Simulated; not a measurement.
# Angle-resolved view of the (100) face of hcp Mg (12-atom slab), part 2 of 3

Aim: the bands that angle-resolved photoemission would see on the (100) face of hcp Mg (12-atom slab), and the vacuum level.

DFT, PBEsol, plane-wave PAW, default files, scalar-relativistic.

So far, work function, upper face (eV): step 3 (relaxing the atoms) 3.68.

### 4. Layer-resolved bands, DOS and potential

This is the main run. States are solved along the surface zone's path and weighed by where they lie along the normal, since photoemission sees the top layers.

Contents of input.yaml:

```yaml
crystal:
  lattice:
    - [3.2093, 0.0, 0.0]
    - [0.0, 5.2103, 0.0]
    - [0.0, 0.0, 30.8231217514]
  atoms:
    - { symbol: Mg, position: [0.0, 0.25, 0.7355916447] }
    - { symbol: Mg, position: [0.5, 0.75, 0.7122648145] }
    - { symbol: Mg, position: [0.5, 0.25, 0.6483598302] }
    - { symbol: Mg, position: [0.0, 0.75, 0.6212022991] }
    - { symbol: Mg, position: [0.0, 0.25, 0.560113646] }
    - { symbol: Mg, position: [0.5, 0.75, 0.530056823] }
    - { symbol: Mg, position: [0.5, 0.25, 0.469943177] }
    - { symbol: Mg, position: [0.0, 0.75, 0.439886354] }
    - { symbol: Mg, position: [0.0, 0.25, 0.3787977009] }
    - { symbol: Mg, position: [0.5, 0.75, 0.3516401698] }
    - { symbol: Mg, position: [0.5, 0.25, 0.2877351855] }
    - { symbol: Mg, position: [0.0, 0.75, 0.2644083553] }
kpoints:
  mp_grid: { grid: [12, 8, 1] }
scf:
  occupations: { method: fermi_dirac, width: 0.05 }
  n_extra_bands: 16
hamiltonian:
  xc: pbesol
  pseudopotentials: { kind: paw }
output:
  forces: true
  write_potential: true
  volumetric_format: []
  efg: { contact_densities: true }
  dos:
    projected: true
    de: 0.05
    e_range: [-30, 12]
    method: { smearing: { sigma: 0.15, scheme: gaussian } }
  eigenstates:
    kpoints:
      - [0.5, 0.0, 0.0]
      - [0.45833333, 0.0, 0.0]
      - [0.41666667, 0.0, 0.0]
      - [0.375, 0.0, 0.0]
      - [0.33333333, 0.0, 0.0]
      - [0.29166667, 0.0, 0.0]
      # [... 28 more points ...]
      - [0.5, 0.16666667, 0.0]
      - [0.5, 0.08333333, 0.0]
    e_range: [-8.0, 4.0]
    unfold:
      supercell_matrix: [[1, 0, 0], [0, 1, 0], [0, 0, 1]]
      layers:
        axis: 3
        edges: [0.134636, 0.319687, 0.44472, 0.55528, 0.680311, 0.865363]
```

The run is started by

```bash
$ dft run input.yaml --threads 4 --pin off --max-ram 12288MiB --backend cpu --events-out ev --progress --plain --runs-dir out
```

Numbers of over 12 decimals in the logs are rounded to 6 here.

What it wrote:

```text
[...]
Crystal: 12 atoms, lattice volume = 515.406 Å³
Basis set: ecut = 420 eV, 10141 PW (Γ), exchange–correlation on 48×72×432 points (8 copies of the dense FFT grid, shifted against one another)
Bands: 76, of which v1, the nominal top of the filled ones, is band 60 counted from 1 (59 counted from 0)
Symmetry: 8 space group operations
[...]
k-points: 35 of 96
[...]
SCF iter   1: F=—  HF=-22943.137055 eV  |F-HF|=—  |Δ(HF+E_count)|=         —  Δρ=1.49e-3  dr2=1.36e-2  ethr=1.77e-3  ⟨swp⟩=13.3  Hψ=13856  notcnv=0  defer=66
[...]
SCF iter   6: F=-22943.134053 eV  HF=-22943.134053 eV  |F-HF|=7.95e-9  |Δ(HF+E_count)|=   1.81e-7  Δρ=1.54e-6  dr2=4.60e-8  ethr=8.33e-11  ⟨swp⟩=19.8  Hψ=19072  notcnv=0
SCF 1 converged in 6 iterations: F = -22943.134053 eV  dr2 = 4.60e-8
[...]
SCF converged after 6 iterations
Free energy (F): -22943.134053 eV
[...]
Internal energy: -22943.078936 eV  (E = F + TS)
E sigma→0 (E₀):  -22943.106495 eV
Entropy (-TS):   -0.055117 eV (-4.593 meV/atom)
Fermi energy:    1.344922 eV
[...]
--- Forces (eV/Å), atoms counted from 1 ---
  atom   1  Mg     0.00000000    -0.00000000    -0.01865252
  atom   2  Mg     0.00000000    -0.00000000    -0.02274683
  atom   3  Mg     0.00000000    -0.00000000    -0.03546740
  atom   4  Mg     0.00000000     0.00000000    -0.00578175
  atom   5  Mg     0.00000000     0.00000000    -0.08200931
  atom   6  Mg    -0.00000000    -0.00000000     0.05151404
  atom   7  Mg     0.00000000     0.00000000    -0.05151404
  atom   8  Mg    -0.00000000    -0.00000000     0.08200931
  atom   9  Mg    -0.00000000    -0.00000000     0.00578175
  atom  10  Mg    -0.00000000     0.00000000     0.03546740
  atom  11  Mg    -0.00000000     0.00000000     0.02274683
  atom  12  Mg    -0.00000000     0.00000000     0.01865252
  max |Σ_I F_I| component: 1.73e-17 eV/Å
[...]
atom   1  Mg V_zz =    +1.686642   η = 0.3888   by run symmetry: allowed
            electrostatic potential = -1093.872774 V   contact ρ = 7767.267878 e/Å³
  atom   2  Mg V_zz =    +0.727968   η = 0.1030   by run symmetry: allowed
            electrostatic potential = -1094.103761 V   contact ρ = 7766.463577 e/Å³
  atom   3  Mg V_zz =    -0.410440   η = 0.4358   by run symmetry: allowed
            electrostatic potential = -1094.191270 V   contact ρ = 7766.439264 e/Å³
  atom   4  Mg V_zz =    -0.260571   η = 0.3036   by run symmetry: allowed
            electrostatic potential = -1094.163742 V   contact ρ = 7766.106006 e/Å³
  atom   5  Mg V_zz =    -0.151170   η = 0.9100   by run symmetry: allowed
            electrostatic potential = -1094.210479 V   contact ρ = 7766.338855 e/Å³
  atom   6  Mg V_zz =    -0.136341   η = 0.3925   by run symmetry: allowed
            electrostatic potential = -1094.167026 V   contact ρ = 7766.196598 e/Å³
  atom   7  Mg V_zz =    -0.136341   η = 0.3925   by run symmetry: allowed
            electrostatic potential = -1094.167026 V   contact ρ = 7766.196598 e/Å³
  atom   8  Mg V_zz =    -0.151170   η = 0.9100   by run symmetry: allowed
            electrostatic potential = -1094.210479 V   contact ρ = 7766.338855 e/Å³
  atom   9  Mg V_zz =    -0.260571   η = 0.3036   by run symmetry: allowed
            electrostatic potential = -1094.163742 V   contact ρ = 7766.106006 e/Å³
  atom  10  Mg V_zz =    -0.410440   η = 0.4358   by run symmetry: allowed
            electrostatic potential = -1094.191270 V   contact ρ = 7766.439264 e/Å³
  atom  11  Mg V_zz =    +0.727968   η = 0.1030   by run symmetry: allowed
            electrostatic potential = -1094.103761 V   contact ρ = 7766.463577 e/Å³
  atom  12  Mg V_zz =    +1.686642   η = 0.3888   by run symmetry: allowed
            electrostatic potential = -1093.872774 V   contact ρ = 7767.267878 e/Å³
--- Band table (eV; the first three rows and the last of 35) ---
  k-point 0: bands = [... 56 lower, 0.0853, 0.2257, 0.5649, 0.6144, 1.0019, 1.2049, 1.3410, 1.8767, ... 12 higher]
  k-point 1: bands = [... 56 lower, -0.3765, -0.1822, 0.3989, 1.0995, 1.3822, 1.4266, 1.7317, 2.2538, ... 12 higher]
  k-point 2: bands = [... 56 lower, -1.1697, -0.6790, 0.0882, 0.3061, 1.3594, 1.4361, 2.7956, 2.8489, ... 12 higher]
  k-point 34: bands = [... 56 lower, 0.2044, 0.2044, 0.3914, 0.3914, 1.2712, 1.2712, 1.2876, 1.2876, ... 12 higher]
```

Elapsed: 43 s, on 4 threads of Arm Neoverse V1, shared host; peak memory 1.7 GiB; 2.8 min of CPU time.

Numbers from this step:

```
free energy                                    : -22943.1341 eV
energy at zero smearing                        : -22943.1065 eV
smearing term TS                               : 0.05512 eV
Fermi energy                                   : 1.345 eV
share of occupied states in no projected shell : 0.2646 of the occupied states in the window
DOS at the Fermi level                         : 6.562 states/eV/cell
work function, upper face                      : 3.648 eV
work function, lower face                      : 3.648 eV
```

A(k,E), total over k along the path and E. Zero: Fermi level.

Ten even steps from '0' (0.0 eV⁻¹) to '9' (11.1 eV⁻¹), each cell a mean:
```
7634324332222213212222115553051522157
6752342121111131110000001311515134446
6234213522111214110000222435131332366
0322234222222221112222100173531344530
1155554222222240110000001225225334411
1114563343221212110000221012542453321
1121543433333421102222100223235315211
2112113334333200110000022003542362122
1212100234433122111122210120366733211
2230010001223210112110002203139431122
2311001100000211110001221131342432332
3210110011111132102222002223410034333
4111001000000011120001221224200001334
0211110111000003212232123341000000000
0021101000111110221112323410000000000
0002110110000001223322343000000000000
0000211100111110124444310000000000000
0000012111100111122210000000000000000
0000001221111111200000000000000000000
0000000011222221000000000000000000000
0000000000000000000000000000000000000
0000000000000000000000000000000000000
```
Columns: k along the path (Å⁻¹) from 0 to 3.16 (not evenly spaced); rows upwards: E (eV) from -7.7 to 2.86.

A(k,E), top over k along the path and E. Zero: Fermi level.

Ten even steps from '_' (0.00 eV⁻¹) to '@' (1.48 eV⁻¹), each cell a mean:
```
@@@@==****==++==--------------**--..++++++++--..++####==..@@::%%----::##@@
##%%##==++**--..::::::::::--++::::::....________..++--..%%::%%--++##%%**##
++::==**==::==%%++==--------::==::::______..--==--==++@@--++::++====++##++
__------++****--==++++++++====::....========..____..@@++%%==::==++****::__
::..++++%%@@**==------====--==__..::____________--==::**--==##====++==::::
::::::++++++++++**++==----==..--::::______..--++::__..::****--**##--::::::
..::--::====--======++****++==::....====++==::__..----::--++##++::==::....
--::::--__..------========--....::--....____..--==..__==++**==++##::::----
::--::::::____::----------::--==::::..::--====..__..==..++**@@%%==++--::::
==--==____::______..::::----::..::::--::..______----..++::++##==++::::--==
====..::____..::__________..::::::::______..--==....++::==--..----========
--::::__....____..::........------..======--....====--==--..____..--------
::....::__..::__________..__..::::==........====::==----..__________..::::
__......::..__..::..________..----..========::--==----____________________
____....::..::..__..::::::::..__::==..::::====----::______________________
______....::..::::..________..::::::====--------..________________________
________....::::__..::::::::::__::::------::..____________________________
____________....::::::......::::..::....__________________________________
______________....................________________________________________
____________________..........____________________________________________
__________________________________________________________________________
__________________________________________________________________________
```
Columns: k along the path (Å⁻¹) from 0 to 3.16 (not evenly spaced); rows upwards: E (eV) from -7.7 to 2.86.

A(k,E), middle over k along the path and E. Zero: Fermi level.

Ten even steps from '_' (0.00 eV⁻¹) to '@' (2.23 eV⁻¹), each cell a mean:
```
**++----::..==::--::........__----__..........__++**==--__--__--..::..++**
++%%++----==....::::........::....______________..--..__==..==..::----++++
**..--==::..::==..........::..==....________::--::====--..--..::::..--==**
__==::--::::--..::::........--..__..::::::::..____..++------..----==**==__
::::++--==++++::........::::--____..____________....::**::..++::::++--::::
......++**##======::......::......__________......__..::**++::==##::==::..
....::::====--==----========::..____........______::::==::======..**::....
::....::....------==------::____....__________::::____--++::--::++....::::
__::::--..____::--====----::..::........::::::..__..--__::##**%%--::....__
..::--____..______..::----....__..........______::::__::..++@@====::......
==::....____....__________::::......______..::--..__::..====--++::--======
..==..__....____............::--..__------::____....::----::____====::....
++......____..______________::....::________..::..------::________..==++++
__::....______......__________--::..::::::....::==::==::__________________
____::..::__..______..........__::::....::--==::::++..____________________
______::__::____..____________..::::==----::::====________________________
________::__::..______......____..--::--==++==..__________________________
__________::..__::::........::::..::----::________________________________
____________..::..__........__..::..______________________________________
________________..::::::::::::::__________________________________________
______________________....________________________________________________
__________________________________________________________________________
```
Columns: k along the path (Å⁻¹) from 0 to 3.16 (not evenly spaced); rows upwards: E (eV) from -7.7 to 2.86.

Peaks of A(k,E) at the labelled points: for each region the eleven nearest the zero at most, each over 6 % of that point's highest, and the highest may be left out; weight and spread sum the levels within three half widths or 0.3 eV, so near peaks share levels. Peaks of the spectral function, the first 40 of 111 rows:

| point | weight on | E (eV) | A (1/eV) | weight near the peak | rms spread of levels (eV) |
| --- | --- | --- | --- | --- | --- |
| X | total | -3.16 | 7.098 | 3 | 0.143 |
| X | total | -2.86 | 7.196 | 2 | 0.007 |
| X | total | -2.3 | 6.241 | 2 | 0.031 |
| X | total | -1.56 | 4.968 | 2 | 0.06 |
| X | total | -0.6 | 4.936 | 2 | 0.059 |
| X | total | 0.48 | 4.893 | 2 | 0.061 |
| X | total | 0.52 | 4.899 | 2 | 0.061 |
| X | total | 1.8 | 12.75 | 6 | 0.135 |
| X | total | 2.08 | 8.737 | 5 | 0.132 |
| X | total | 2.46 | 10.23 | 4 | 0.123 |
| X | total | 2.78 | 9.409 | 4 | 0.137 |
| X | top | -3.16 | 0.422 | 0.249 | 0.148 |
| X | top | -2.86 | 0.989 | 0.286 | 0.007 |
| X | top | -2.3 | 1.31 | 0.428 | 0.031 |
| X | top | -1.56 | 1.129 | 0.46 | 0.06 |
| X | top | -0.56 | 0.998 | 0.404 | 0.059 |
| X | top | 0.52 | 0.832 | 0.338 | 0.061 |
| X | top | 1.82 | 1.547 | 0.79 | 0.135 |
| X | top | 2.08 | 1.286 | 0.609 | 0.123 |
| X | top | 2.46 | 1.707 | 0.695 | 0.127 |
| X | top | 2.76 | 1.786 | 0.891 | 0.148 |
| X | middle | -3.16 | 2.269 | 0.734 | 0.067 |
| X | middle | -2.3 | 1.825 | 0.609 | 0.031 |
| X | middle | -1.5 | 0.688 | 0.265 | 0.06 |
| X | middle | -0.62 | 0.974 | 0.392 | 0.059 |
| X | middle | 0.46 | 1.063 | 0.436 | 0.061 |
| X | middle | 0.52 | 1.062 | 0.436 | 0.061 |
| X | middle | 1.8 | 3.091 | 1.066 | 0.081 |
| X | middle | 2.46 | 2.665 | 0.898 | 0.068 |
| X | middle | 2.78 | 1.493 | 0.699 | 0.152 |
| Γ | total | -1.58 | 6.514 | 2 | 0.029 |
| Γ | total | -1.24 | 5.283 | 2 | 0.07 |
| Γ | total | -1.14 | 5.251 | 2 | 0.07 |
| Γ | total | -0.76 | 6.817 | 2 | 0.025 |
| Γ | total | -0.34 | 4.672 | 2 | 0.102 |
| Γ | total | -0.12 | 5.355 | 3 | 0.139 |
| Γ | total | -0.04 | 5.114 | 2 | 0.068 |
| Γ | total | 0.54 | 3.818 | 1 | 0 |
| Γ | total | 0.92 | 4.056 | 2 | 0.132 |
| Γ | total | 1.16 | 4.044 | 2 | 0.132 |

* holds the states left over by the projection beside any projected weight of its own. The DOS by E, zero at the Fermi level; read off at these points; values in states/eV/cell:

| E (eV) | total | Mg 3s | Mg 3p* |
| --- | --- | --- | --- |
| -8.62 | 0 | 0 | 0 |
| -8.32 | 0 | 0 | 0 |
| -8.03 | 0 | 0 | 0 |
| -7.72 | 0 | 0 | 0 |
| -7.42 | 0 | 0 | 0 |
| -7.12 | 3.2e-4 | 3.2e-4 | 0 |
| -6.83 | 0.185 | 0.184 | 2.6e-4 |
| -6.53 | 0.754 | 0.753 | 0.00168 |
| -6.22 | 1.31 | 1.31 | 0.00470 |
| -5.92 | 1.78 | 1.77 | 0.00969 |
| -5.53 | 2.27 | 2.24 | 0.0212 |
| -5.22 | 1.93 | 1.90 | 0.0242 |
| -4.92 | 2.84 | 2.79 | 0.0514 |
| -4.62 | 2.89 | 2.82 | 0.0713 |
| -4.33 | 2.82 | 2.72 | 0.0933 |
| -4.03 | 3.17 | 3.03 | 0.132 |
| -3.73 | 3.33 | 3.14 | 0.189 |
| -3.42 | 3.89 | 3.60 | 0.294 |
| -3.12 | 3.02 | 2.73 | 0.291 |
| -2.83 | 4.72 | 4.17 | 0.554 |
| -2.52 | 4.55 | 3.84 | 0.713 |
| -2.23 | 4.20 | 3.31 | 0.893 |
| -1.93 | 4.70 | 3.54 | 1.17 |
| -1.62 | 4.37 | 2.84 | 1.54 |
| -1.32 | 5.74 | 3.25 | 2.49 |
| -1.23 | 5.84 | 3.11 | 2.73 |
| -1.02 | 5.20 | 2.54 | 2.66 |
| -0.72 | 5.35 | 2.23 | 3.12 |
| -0.42 | 4.79 | 1.65 | 3.14 |
| -0.03 | 6.60 | 2.23 | 4.38 |
| 0.28 | 4.96 | 1.65 | 3.31 |
| 0.57 | 4.96 | 1.56 | 3.41 |
| 0.88 | 6.41 | 1.72 | 4.68 |
| 1.07 | 6.64 | 1.71 | 4.93 |
| 1.18 | 6.53 | 1.64 | 4.89 |
| 1.48 | 6.35 | 1.16 | 5.19 |
| 1.77 | 8.30 | 1.43 | 6.87 |
| 2.08 | 4.39 | 0.588 | 3.81 |
| 2.38 | 7.35 | 0.913 | 6.44 |
| 2.48 | 8.76 | 1.21 | 7.55 |
| 2.67 | 7.75 | 1.10 | 6.66 |

This run's widths, added to any smearing of the DOS itself: Gaussian 0.35 eV, Lorentzian 0.1 eV plus 0.08 an eV of depth. Intensity against binding energy, zero at the Fermi level; values in % of the maximum within 13 eV:

| binding energy (eV) | 21.2 eV | 40.8 eV | 60 eV | 1486.7 eV | 8047.8 eV |
| --- | --- | --- | --- | --- | --- |
| -1.0 | 2.51 | 2.51 | 2.50 | 2.26 | 2.19 |
| -0.5 | 5.00 | 5.20 | 5.23 | 4.24 | 4.05 |
| 0.0 | 47.6 | 53.4 | 54.4 | 35.7 | 32.8 |
| 0.5 | 78.0 | 85.6 | 87.0 | 60.4 | 56.1 |
| 1.0 | 91.5 | 95.1 | 95.6 | 77.6 | 74.3 |
| 1.5 | 97.1 | 96.6 | 96.2 | 88.6 | 86.5 |
| 2.0 | 98.5 | 93.4 | 92.2 | 95.4 | 94.6 |
| 2.5 | 99.6 | 92.4 | 90.7 | 99.2 | 99.0 |
| 3.0 | 91.8 | 83.4 | 81.6 | 93.0 | 93.2 |
| 3.5 | 88.4 | 79.6 | 77.7 | 90.5 | 91.0 |
| 4.0 | 80.6 | 71.4 | 69.7 | 83.2 | 83.8 |
| 4.5 | 70.6 | 61.6 | 60.1 | 73.4 | 74.1 |
| 5.0 | 62.0 | 53.5 | 52.1 | 64.9 | 65.6 |
| 5.5 | 50.2 | 42.5 | 41.4 | 52.8 | 53.4 |
| 6.0 | 37.4 | 31.0 | 30.1 | 39.6 | 40.1 |
| 6.5 | 22.5 | 18.1 | 17.6 | 23.9 | 24.2 |
| 7.0 | 9.39 | 7.60 | 7.40 | 9.96 | 10.1 |
| 7.5 | 4.29 | 3.56 | 3.47 | 4.50 | 4.56 |
| 8.0 | 2.61 | 2.21 | 2.15 | 2.72 | 2.75 |
| 8.5 | 1.82 | 1.56 | 1.52 | 1.89 | 1.91 |

Maxima picked by a test of local sharpness, so broad peaks and shoulders can be missing; peaks within 0.45 eV of a curve's cut are left out. Valence peaks, by row:

| photon energy (eV) | binding energy (eV) | height (% of the maximum within 13 eV) | main shell | its share (%) |
| --- | --- | --- | --- | --- |
| 21.2 | 2.6 | 100 | Mg 3s | 94.61 |
| 21.2 | 1.35 | 98.53 | Mg 3s | 81.65 |
| 40.8 | 2.55 | 92.47 | Mg 3s | 90.7 |
| 40.8 | 1.3 | 100 | Mg 3s | 71.16 |
| 60 | 1.25 | 100 | Mg 3s | 68.11 |
| 1487 | 3.4 | 90.96 | Mg 3s | 99.36 |
| 1487 | 2.65 | 100 | Mg 3s | 98.8 |
| 8048 | 3.4 | 91.4 | Mg 3s | 99.87 |
| 8048 | 2.65 | 100 | Mg 3s | 99.75 |

The planar mean, electrostatic potential oscillates, so the rows of the table below give means over windows of 2.78 Å about each position, cut where the curve ends. Its maxima inside the range that stand out by 2 % of the span (Å: eV): 9.8: 0.163, 12.6: -0.107, 14.0: -6.34, 15.4: -0.163, 16.8: -6.34, 18.3: -0.107, 21.0: 0.163. Its minima: 8.6: -8.42, 11.4: -7.26, 13.7: -6.68, 14.4: -6.67, 16.4: -6.67, 17.1: -6.68, 19.4: -7.26, 22.3: -8.42.

From the Fermi level. Table of planar mean, electrostatic potential by z; means over each step:

```csv
z (Å),"planar mean, electrostatic potential (eV)"
1.39,3.65
4.17,3.64
6.95,0.253
9.73,-4.23
12.51,-4.14
15.29,-4.06
18.07,-4.07
20.85,-4.14
23.63,-0.787
26.41,3.63
29.19,3.65
```

(Part 2 of 3 ends here.)

[Logs are printed without paths, hosts, clocks, repeated set-up lines and the standing remarks that a program may print on its own settings, such as how far it seeks lower states.]

[Hosts, paths, dates, database ids (printed as entryN), source tags and the programs' standing remarks are cut or masked in the printed files.]

[Maps of the electrostatic potential energy from the program leave out the sawtooth potential of an applied field or a dipole correction, so their vacuum need not be flat; work functions include it.]
